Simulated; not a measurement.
**HfSi2: spectral function in the small cell's zone**

Aim: the bands of HfSi2 unfolded onto the small cell's zone, to see what the superstructure does to them.

Program: an electronic-structure code. Level of theory: DFT, PBE, plane-wave PAW, default files, scalar-relativistic, in the first sound run; inputs show where later runs differ. Results are calculated unless marked as measured.

## (1) The structure

The structure is orthorhombic, space group Cmcm (No. 63). Conventional cell: a = 3.672 Å, b = 14.570 Å, c = 3.641 Å, α = 90.00°, β = 90.00°, γ = 90.00°. Nearest to Hf lie 10 Si at 2.67 to 3.02 Å. Nearest to Si lie 4 Si at 2.59 Å and 4 Hf at 2.78 to 2.79 Å. Nearest to Si lie 2 Si at 2.50 Å and 6 Hf at 2.67 to 3.02 Å. Farther neighbours are not listed.

## (2) Unfolding onto the small cell

The supercell folds the bands of 3 small cells together. Projecting each state on the small cell's wave vectors undoes that and gives the initial-state part of what angle-resolved photoemission maps, without matrix elements.

input.yaml

```yaml
crystal:
  lattice:
    - [1.836, -7.285, 0.0]
    - [1.836, 7.285, 0.0]
    - [0.0, 0.0, 3.641]
  atoms:
    - { symbol: Hf, position: [0.106, 0.894, 0.25] }
    - { symbol: Hf, position: [0.894, 0.106, 0.75] }
    - { symbol: Si, position: [0.75, 0.25, 0.25] }
    - { symbol: Si, position: [0.25, 0.75, 0.75] }
    - { symbol: Si, position: [0.441, 0.559, 0.25] }
    - { symbol: Si, position: [0.559, 0.441, 0.75] }
kpoints:
  mp_grid: { grid: [10, 10, 10] }
  band_path:
    path:
      - [[0.0, 0.0, 0.0], [-0.5, 0.5, 0.0], [-0.265879, 0.734121, 0.0]]
      - [[0.265879, 0.265879, 0.0], [0.0, 0.0, 0.0], [0.0, 0.0, 0.5], [0.265879, 0.265879, 0.5]]
      - [[-0.265879, 0.734121, 0.5], [-0.5, 0.5, 0.5], [-0.5, 0.5, 0.0]]
      - [[0.0, 0.0, 0.0], [0.0, 0.5, 0.0], [0.0, 0.5, 0.5]]
    npoints: 5
scf:
  occupations: { method: fermi_dirac, width: 0.05 }
  n_extra_bands: 10
hamiltonian:
  xc: pbe
  pseudopotentials: { kind: paw }
output:
  forces: true
  stress: true
  dos:
    projected: true
    de: 0.05
    e_range: [-30, 12]
    nscf_kmesh: { grid: [14, 14, 14] }
  fatbands: true
  eigenstates:
    kpoints:
      - [0.0, 0.0, 0.0]
      - [-0.125, 0.125, 0.0]
      - [-0.25, 0.25, 0.0]
      - [-0.375, 0.375, 0.0]
      - [-0.5, 0.5, 0.0]
      - [0.375, -0.375, 0.0]
      # [... 43 more points ...]
      - [-0.473228, -0.473228, 0.5]
      - [0.5, -0.5, 0.5]
    e_range: [-9.0, 4.0]
    unfold: { supercell_matrix: [[2, -1, 0], [-1, 2, 0], [0, 0, 1]] }
```

The run is started by

```console
> dft run input.yaml --threads 2 --pin off --max-ram 6144MiB --backend cpu --events-out ev --progress --plain --runs-dir out
```

Numbers of over 12 decimals in the logs are rounded to 6 here.

What it wrote:

```text
basis.fft_grid_basis auto: the FFT boxes are laid along the combinations [[1, 1, 0], [0, 1, 0], [0, 0, 1]] of the cell's own vectors, 3.672, 7.513 and 3.641 Å long. The dense box has 25×54×25 points. Along the cell's own vectors, as sized, it would have 54×54×25, 2.16 times as many. Of the 8 symmetry operations that the crystal satisfies within crystal.symmetry.tolerance (time reversal apart; of a slab, those that ke [...]
scf.n_extra_bands = 10 over 34 filled bands (N_el = 68.0): the run solves 44 bands
Engine: dft, aarch64-unknown-linux-gnu
Pseudopotentials: kind: paw
Pseudopotential: Hf, paw, valence charge 26, recommended cutoff 420 eV (normal), Hf.paw
Pseudopotential: Si, paw, valence charge 4, recommended cutoff 420 eV (normal), Si.paw
Functional definition: PBE
  parameter kappa = 0.804
  parameter beta = 0.066725
  exchange = pbe_x(kappa = kappa, mu = beta*pi^2/3)
  correlation = pbe_c(beta = beta)
Crystal: 6 atoms, lattice volume = 97.399 Å³
Basis set: ecut = 420 eV, 1915 PW (Γ), FFT grids on a1+a2, a2, a3, exchange–correlation on 50×108×50 points (8 copies of the dense FFT grid, shifted against one another)
Bands: 44, of which v1, the nominal top of the filled ones, is band 34 counted from 1 (33 counted from 0)
Symmetry: 8 space group operations
Space group: Cmcm (ITA 63), of the structure as read, at distance tolerance 4.6e-5 Å
k-points: 186 of 1000
Non-local potential: Hf, projectors of the file, l = 0: 3, l = 1: 2, l = 2: 2, l = 3: 3
Non-local potential: Si, projectors of the file, l = 0: 2, l = 1: 2, l = 2: 2
PAW form: soft (Blöchl's): semilocal exchange-correlation on the pseudo side does not see the compensation charge
PAW one-centre angular grid: Hf, 590 points (default); XC on 64 Gauss nodes
PAW one-centre angular grid: Si, 110 points (default); XC on 64 Gauss nodes
Initial density: superposition of atomic densities (neutral atoms: chi_scale 0, normalization atom), corrected by the library's trained network
Initial wavefunctions: pseudopotential atomic-orbital guess
Functional: x = pbe(κ = 0.804, μ = 0.219515), c = pbe(β = 0.066725)
SCF iter   1: F=—  HF=-33989.292933 eV  |F-HF|=—  |Δ(HF+E_count)|=         —  Δρ=2.82e-3  dr2=2.55e-2  ethr=1.77e-3  ⟨swp⟩=6.0  Hψ=31708  notcnv=0  defer=74
preconditioner: auto → Kerker (q_TF=auto, 2.570 Å⁻¹)  [metal: Δε(μ)=0.036 eV  Ē_g=11.638 eV  σ=0.050 eV  W_gap=0.18  n_scr=30 (ndim 8)  ℏωp=27.1 eV  f_vac=0.000  D(μ)=1.29/eV (n_scr^D=2)]
SCF iter   2: F=—  HF=-33989.292794 eV  |F-HF|=—  |Δ(HF+E_count)|=   1.40e-4  Δρ=1.70e-3  dr2=1.08e-2  ethr=3.75e-5  ⟨swp⟩=1.6  Hψ=9918  notcnv=0  defer=203
SCF iter   3: F=—  HF=-33989.292171 eV  |F-HF|=—  |Δ(HF+E_count)|=   6.23e-4  Δρ=3.02e-4  dr2=3.01e-4  ethr=1.59e-5  ⟨swp⟩=2.2  Hψ=9730  notcnv=0  defer=203
SCF iter   4: F=—  HF=-33989.292048 eV  |F-HF|=—  |Δ(HF+E_count)|=   1.22e-4  Δρ=2.75e-4  dr2=1.31e-4  ethr=4.42e-7  ⟨swp⟩=2.0  Hψ=14048  notcnv=0  defer=203
SCF iter   5: F=—  HF=-33989.292005 eV  |F-HF|=—  |Δ(HF+E_count)|=   4.30e-5  Δρ=9.50e-5  dr2=2.32e-5  ethr=1.93e-7  ⟨swp⟩=2.0  Hψ=12526  notcnv=0  defer=203
SCF iter   6: F=—  HF=-33989.291965 eV  |F-HF|=—  |Δ(HF+E_count)|=   4.07e-5  Δρ=2.88e-5  dr2=1.60e-6  ethr=3.41e-8  ⟨swp⟩=2.1  Hψ=9347  notcnv=0  defer=204
SCF iter   7: F=-33989.291964 eV  HF=-33989.291964 eV  |F-HF|=1.07e-8  |Δ(HF+E_count)|=   2.71e-7  Δρ=6.02e-6  dr2=5.06e-8  ethr=1.47e-10  ⟨swp⟩=7.9  Hψ=40520  notcnv=0
SCF 1 converged in 7 iterations: F = -33989.291964 eV  dr2 = 5.06e-8
  greatest PAW one-centre occupation: 0.998 electrons in one spin orbital (limit 2), on the Hf atom at site 1 (counted from 0), in its partial waves of l = 0
NSCF: frozen V_eff on 49 k-points
NSCF: frozen V_eff on 456 k-points
[...]
SCF converged after 7 iterations
Free energy (F): -33989.291964 eV
Harris-Foulkes:  -33989.291964 eV  (|F-HF|=1.07e-8)
Internal energy: -33989.281005 eV  (E = F + TS)
E sigma→0 (E₀):  -33989.286485 eV
Entropy (-TS):   -0.010959 eV (-1.827 meV/atom)
Fermi energy:    15.637268 eV
--- Per-component energies (eV) ---
  E_band       = -7.194220
  E_kinetic    = 1017.798562
  E_local      = -13057.513043  (includes V_loc(G=0)·N_el)
  E_nonlocal   = -2386.439028
  E_hartree    = 6153.734042
  E_xc         = -826.073956
  E_vxc        = -726.892702  (∫ρ·V_xc dr)
  E_paw        = -15905.077289  (= ΣΔE_a)
  E_vpaw       = 2838.393802  (= ΣTr[D̂ρ^β])
  E_aug_tail   = 0.000023  (compensation charges beyond the density's cutoff)
  E_ewald      = -8985.710315
  E_smearing   = -0.010959  (= −TS)
  E_closure    = -0.000000  (closes the sum)
  Σ components = -33989.291964   (vs F -33989.291964, Δ=0.00e0)
--- Forces (eV/Å), atoms counted from 1 ---
  atom   1  Hf     0.00000000     0.15561227     0.00000000
  atom   2  Hf     0.00000000    -0.15561227     0.00000000
  atom   3  Si     0.00000000     0.05369272     0.00000000
  atom   4  Si     0.00000000    -0.05369272     0.00000000
  atom   5  Si     0.00000000    -0.65932889     0.00000000
  atom   6  Si     0.00000000     0.65932889     0.00000000
  max |Σ_I F_I| component: 0.00e0 eV/Å
--- Stress (GPa, compression-positive) ---
        2.113514       0.000000       0.000000
        0.000000      -0.403190       0.000000
        0.000000       0.000000       1.796011
  P = ⅓ Tr σ = 1.1688 GPa (11.688 kbar)
--- Band table (eV; the first three rows and the last of 186) ---
  k-point 0: bands = [... 30 lower, 13.0622, 13.3890, 13.4049, 15.8088, 16.7300, 16.9701, 17.2892, 17.4261, ... 6 higher]
  k-point 1: bands = [... 30 lower, 13.1875, 13.3877, 13.8844, 16.2242, 16.2506, 16.7082, 16.7922, 17.2896, ... 6 higher]
  k-point 2: bands = [... 30 lower, 13.3204, 13.3951, 14.5302, 15.3875, 15.9966, 16.3648, 16.9339, 17.0253, ... 6 higher]
  k-point 185: bands = [... 30 lower, 13.2973, 13.2973, 14.7064, 14.7064, 15.6553, 15.6553, 18.2103, 18.2103, ... 6 higher]
```

Run time: 67 s. Hardware: 2 threads of Arm Neoverse V1, shared host; peak memory 1 GiB.

This step gave:

```yaml
free_energy: -33989.2920 eV
energy_at_zero_smearing: -33989.2865 eV
smearing_term_ts: 0.01096 eV
fermi_energy: 15.64 eV
symmetry_operations: 8
pressure: 1.169 GPa
zero_of_energy: Fermi level
share_of_occupied_states_in_no_projected_shell: 0.0055 of the occupied states in the window
dos_at_the_fermi_level: 1.186 states/eV/cell
```

A(k,E), total over k along the path and E. Zero: Fermi level.

Ten even steps from '0' (0.01 eV⁻¹) to '9' (2.34 eV⁻¹), each cell a mean:
```
222112231212112232331323333123
556445533312211341333300102111
665765522244223631346100201400
334456531122123343111001231020
101011363311311125421011000020
211212127512221122255310000004
000000012332000001345100000001
000000010111100001212200000001
012101100011221001000310000001
332434311001223331111142000012
444463333100266533211114553246
345663223335654421000121137875
322233201333200110000011368986
100011100012000120000013321777
000002010011000011000001003111
000001331010000000000111012000
000000124221000001000000130000
000000003421000000100000110000
000000123200000000100000000000
000001320100000000100000210000
000002000000000000100001120000
000020000010000000010001212000
```
Columns: k along the path (Å⁻¹) from 0 to 5.58 (not evenly spaced); rows upwards: E (eV) from -8.70 to 3.13.

The electronic bands at the labelled points (eV, zero at the Fermi level; # counts the bands kept):

| point | #23 | #24 | #25 | #26 | #27 | #28 | #29 | #30 |
| --- | --- | --- | --- | --- | --- | --- | --- | --- |
| Γ | -2.58 | -2.25 | -2.23 | 0.17 | 1.09 | 1.33 | 1.65 | 1.79 |
| 0.60 of the way | -2.37 | -2.03 | -1.68 | 0.13 | 1.25 | 1.53 | 1.57 | 1.90 |
| Y | -2.46 | -1.93 | -1.62 | 0.48 | 1.21 | 1.36 | 1.52 | 1.95 |
| 0.40 of the way | -2.60 | -1.95 | -0.18 | -0.12 | 0.35 | 0.37 | 0.88 | 1.76 |
| C0 | -1.75 | -1.59 | -0.99 | -0.60 | -0.18 | 1.04 | 1.24 | 1.77 |
| jump to Σ0 | -1.75 | -1.59 | -0.99 | -0.60 | -0.18 | 1.04 | 1.24 | 1.77 |
| 0.40 of the way | -2.37 | -2.10 | -1.48 | -0.95 | 0.27 | 1.12 | 1.15 | 1.77 |
| Γ | -2.58 | -2.25 | -2.23 | 0.17 | 1.09 | 1.33 | 1.65 | 1.79 |
| 0.40 of the way | -2.32 | -2.24 | -1.11 | -0.25 | 0.36 | 0.73 | 1.29 | 1.39 |
| Z | -2.02 | -2.02 | -0.13 | -0.13 | 0.16 | 0.16 | 1.83 | 1.83 |
| 0.60 of the way | -3.31 | -3.31 | -2.15 | -2.15 | 0.72 | 0.72 | 3.41 | 3.41 |
| A0 | -3.45 | -3.45 | -2.51 | -2.51 | 1.44 | 1.44 | 3.05 | 3.05 |
| jump to E0 | -3.45 | -3.45 | -2.51 | -2.51 | 1.44 | 1.44 | 3.05 | 3.05 |
| 0.40 of the way | -3.19 | -3.19 | -2.82 | -2.82 | 1.58 | 1.58 | 2.48 | 2.48 |
| T | -2.34 | -2.34 | -0.93 | -0.93 | 0.02 | 0.02 | 2.57 | 2.57 |
| 0.60 of the way | -2.16 | -1.80 | -0.96 | -0.70 | 0.75 | 0.97 | 1.19 | 2.06 |
| Y | -2.46 | -1.93 | -1.62 | 0.48 | 1.21 | 1.36 | 1.52 | 1.95 |
| jump to Γ | -2.58 | -2.25 | -2.23 | 0.17 | 1.09 | 1.33 | 1.65 | 1.79 |
| 0.40 of the way | -2.64 | -1.96 | -1.69 | -0.07 | 0.42 | 1.05 | 1.25 | 1.53 |
| S | -1.92 | -1.71 | -0.89 | -0.50 | -0.43 | 0.83 | 1.22 | 2.25 |
| 0.40 of the way | -3.02 | -2.90 | -2.08 | -1.64 | 0.69 | 1.13 | 2.04 | 2.87 |
| R | -3.44 | -3.44 | -2.52 | -2.52 | 1.79 | 1.79 | 2.68 | 2.68 |

Of the projections kept (Hf s, Hf d, Hf f, Si s, Si p, not projected), the largest for each band there; the rest of the weight can lie on other orbitals:

```csv
point,#23,#24,#25,#26,#27,#28,#29,#30
Γ,Hf d 0.81,Si p 0.92,Si p 0.59,Si s 0.48,not projected 0.38,Hf d 0.95,Hf d 0.90,Hf d 0.96
Y,Si p 0.71,Si p 0.85,Hf d 0.56,Si s 0.49,Hf d 0.94,Hf d 0.87,Hf d 0.64,Hf d 0.97
C0,Hf d 0.49,Hf d 0.57,Hf d 0.77,Hf d 0.53,Hf d 0.49,Si p 0.77,Si p 0.31,Si p 0.46
Σ0,Hf d 0.49,Hf d 0.57,Hf d 0.77,Hf d 0.53,Hf d 0.49,Si p 0.77,Si p 0.31,Si p 0.46
Γ,Hf d 0.81,Si p 0.92,Si p 0.59,Si s 0.48,not projected 0.38,Hf d 0.95,Hf d 0.90,Hf d 0.96
Z,Hf d 0.66,Hf d 0.66,Si p 0.59,Si p 0.59,Si p 0.72,Si p 0.72,Hf d 0.56,Hf d 0.56
```

Peaks of A(k,E) at the labelled points: for each region the eleven nearest the zero at most, each over 6 % of that point's highest, and the highest may be left out; weight and spread sum the levels within three half widths or 0.3 eV, so near peaks share levels. Peaks of the spectral function, the first 40 of 64 rows:

```
  point  weight on  E (eV)  A (1/eV)  weight near the peak  rms spread of levels (eV)
      Γ      total   -3.78     1.297                 0.574                          0
      Γ      total   -3.04     1.081                 0.629                      0.191
      Γ      total   -2.24     2.281                 1.267                       0.15
      Γ      total    0.18     0.854                 0.375                          0
      Γ      total     1.1     0.745                 0.339                      0.103
      Γ      total     1.9     2.051                 1.509                      0.184
      Γ      total     2.2     1.627                 2.079                      0.294
      Γ      total    2.54     1.611                 1.141                      0.163
      Y      total   -5.38     1.604                 0.743                          0
      Y      total   -3.62     1.312                 0.719                      0.181
      Y      total   -3.18     0.617                 1.023                      0.351
      Y      total   -2.84     0.883                 0.852                      0.276
      Y      total   -2.46     1.095                 0.706                      0.196
      Y      total   -1.92      1.54                 0.826                      0.129
      Y      total    0.48     0.916                  0.37                          0
      Y      total    1.24     2.059                 1.383                      0.144
      Y      total     1.5     1.716                 1.383                      0.144
      Y      total    2.18     2.401                 1.346                        0.1
      Y      total       3     0.571                 0.207                          0
    C_0      total   -6.72     1.607                 0.711                          0
    C_0      total   -6.14     1.396                 1.154                      0.217
    C_0      total    -5.7     1.453                 1.154                      0.217
    C_0      total   -3.34      1.01                 0.538                      0.181
    C_0      total   -2.76     1.162                 0.702                       0.13
    C_0      total   -1.86     0.384                  0.14                          0
    C_0      total    0.28     2.282                  1.86                      0.225
    C_0      total     0.7     1.069                 1.041                      0.188
    C_0      total    2.04     1.098                 0.877                       0.21
    C_0      total    2.46     1.086                 0.877                       0.21
SIGMA_0      total   -6.72     1.607                 0.711                          0
SIGMA_0      total   -6.14     1.396                 1.154                      0.217
SIGMA_0      total    -5.7     1.453                 1.154                      0.217
SIGMA_0      total   -3.34      1.01                 0.538                      0.181
SIGMA_0      total   -2.76     1.162                 0.702                       0.13
SIGMA_0      total   -1.86     0.384                  0.14                          0
SIGMA_0      total    0.28     2.282                  1.86                      0.225
SIGMA_0      total     0.7     1.069                 1.041                      0.188
SIGMA_0      total    2.04     1.098                 0.877                       0.21
SIGMA_0      total    2.46     1.086                 0.877                       0.21
      Z      total    -8.4     0.213                 0.099                          0
```

The DOS has structure finer than the step of the table below, so its rows give means over 0.5 eV, whole bins alone (the curve runs from -14.2 to 3.77 eV). Peaks (eV: height): total -11.93: 255; Hf 4f -11.93: 254; Si 3p -5.53: 1.52, -3.23: 3.20, -2.42: 2.53, 2.17: 1.24; Hf 5d -2.12: 2.11, 0.38: 1.41, 3.58: 3.05; Si 3s -12.03: 0.437, -10.43: 1.00, -7.62: 0.943, 2.08: 0.515.

* holds the states left over by the projection beside any projected weight of its own. DOS against E, zero at the Fermi level; means over each step; values in states/eV/cell:

```
E (eV)    total    Hf 4f   Si 3p    Hf 5d    Si 3s    Hf 6s   Hf 6p*
 -13.5        0        0       0        0        0        0        0
 -13.0  0.00207        0  2.3e-5   4.7e-6  0.00118   8.4e-4   1.3e-6
 -12.5    0.272   0.0132  0.0174  0.00122    0.146   0.0925   9.8e-4
 -12.0     56.5     55.8   0.118   0.0156    0.342    0.149  0.00928
 -11.5    0.778   0.0587   0.146   0.0199    0.384    0.160  0.00961
 -11.0     1.03   0.0115   0.238   0.0520    0.550    0.162   0.0174
 -10.5     1.55  0.00936   0.366    0.140    0.867    0.132   0.0320
 -10.0     1.48  0.00601   0.391    0.202    0.766   0.0820   0.0282
  -9.5     1.36  0.00453   0.392    0.219    0.660   0.0609   0.0227
  -9.0     1.17  0.00329   0.331    0.224    0.561   0.0310   0.0179
  -8.5     1.24  0.00296   0.382    0.231    0.557   0.0476   0.0172
  -8.0     1.62  0.00373   0.470    0.318    0.744   0.0634   0.0231
  -7.5     1.70  0.00378   0.418    0.365    0.839   0.0535   0.0255
  -7.0     1.35  0.00305   0.342    0.298    0.636   0.0548   0.0176
  -6.5     1.12  0.00195   0.431    0.209    0.384   0.0827   0.0148
  -6.0     1.15  0.00160   0.635    0.207    0.224   0.0715   0.0148
  -5.5     2.27  0.00287    1.30    0.418    0.338    0.169   0.0366
  -5.0     1.94  0.00220    1.14    0.402    0.247    0.115   0.0334
  -4.5     2.27  0.00229    1.32    0.532    0.248    0.125   0.0435
  -4.0     2.61  0.00234    1.56    0.638    0.238    0.118   0.0603
  -3.5     3.58  0.00260    2.24    0.947    0.222   0.0647   0.0971
  -3.0     4.99  0.00310    2.90     1.72    0.190   0.0451    0.134
  -2.5     4.51  0.00279    2.35     1.91    0.114   0.0307    0.104
  -2.0     3.90  0.00305    1.79     1.86    0.133   0.0180   0.0994
  -1.5     2.40  0.00213   0.980     1.25   0.0905   0.0117   0.0686
  -1.0     1.65  0.00152   0.623    0.903   0.0629  0.00734   0.0509
  -0.5     1.10  0.00122   0.432    0.574   0.0467  0.00804   0.0341
   0.0     1.34  0.00140   0.485    0.687   0.0869   0.0188   0.0624
   0.5     2.64  0.00282   0.944     1.22    0.267   0.0495    0.150
   1.0     2.86  0.00255   0.827     1.40    0.269    0.148    0.221
   1.5     3.46  0.00291   0.971     1.45    0.396    0.271    0.363
   2.0     4.03  0.00288    1.10     1.75    0.483    0.240    0.459
   2.5     4.01  0.00252    1.06     1.73    0.409    0.336    0.476
   3.0     4.28  0.00209   0.989     2.02    0.421    0.364    0.483
   3.5     5.16  0.00166    1.06     2.68    0.469    0.371    0.585
```

This run's widths, added to any smearing of the DOS itself: Gaussian 0.15 eV, Lorentzian 0.1 eV plus 0.08 an eV of depth. The intensity by binding energy, zero at the Fermi level; values in % of the maximum within 13 eV:

```
binding energy (eV)  21.2 eV  100 eV  600 eV  1486.7 eV  9251.7 eV
                 -1     1.53   0.234   0.180      0.198      0.418
                  0     16.3   0.682   0.299      0.482       2.60
                  1     50.5    1.73   0.545       1.10       7.49
                  2     93.8    3.53   0.892       1.92       13.7
                  3     84.0    4.35   0.985       1.90       12.8
                  4     37.7    2.84   0.804       1.24       7.23
                  5     24.7    2.42   0.858       1.17       5.78
                  6     15.9    2.11    1.00       1.23       4.78
                  7     16.6    2.46    1.39       1.69       6.15
                  8     16.5    3.19    2.05       2.36       7.05
                  9     12.6    4.34    3.38       3.63       7.49
                 10     10.2    8.17    7.19       7.43       11.4
                 11        -    24.9    24.3       24.4       27.2
                 12        -    98.5    98.5       98.5       98.5
                 13        -    21.0    20.9       20.9       21.2
                 14        -    6.42    6.39       6.40       6.55
```

Maxima picked by a test of local sharpness, so broad peaks and shoulders can be missing; peaks within 0.45 eV of a curve's cut are left out. Valence peaks, by row:

| photon energy (eV) | binding energy (eV) | height (% of the maximum within 13 eV) | main shell | its share (%) |
| --- | --- | --- | --- | --- |
| 21.2 | 7.55 | 18.01 | Hf 5d | 89.81 |
| 21.2 | 2.25 | 100 | Hf 5d | 95.93 |
| 100 | 11.95 | 100 | Hf 4f | 99.5 |
| 600 | 11.95 | 100 | Hf 4f | 99.91 |
| 1487 | 11.95 | 100 | Hf 4f | 99.82 |
| 9252 | 11.95 | 100 | Hf 4f | 97.76 |
| 9252 | 2.25 | 14.59 | Hf 5d | 89.17 |

[end of part 1 of 3]

[Logs are printed without paths, hosts, clocks, repeated set-up lines and the standing remarks that a program may print on its own settings, such as how far it seeks lower states.]

[Hosts, paths, dates, database ids (printed as entryN), source tags and the programs' standing remarks are cut or masked in the printed files.]

[Maps of the electrostatic potential energy from the program leave out the sawtooth potential of an applied field or a dipole correction, so their vacuum need not be flat; work functions include it.]
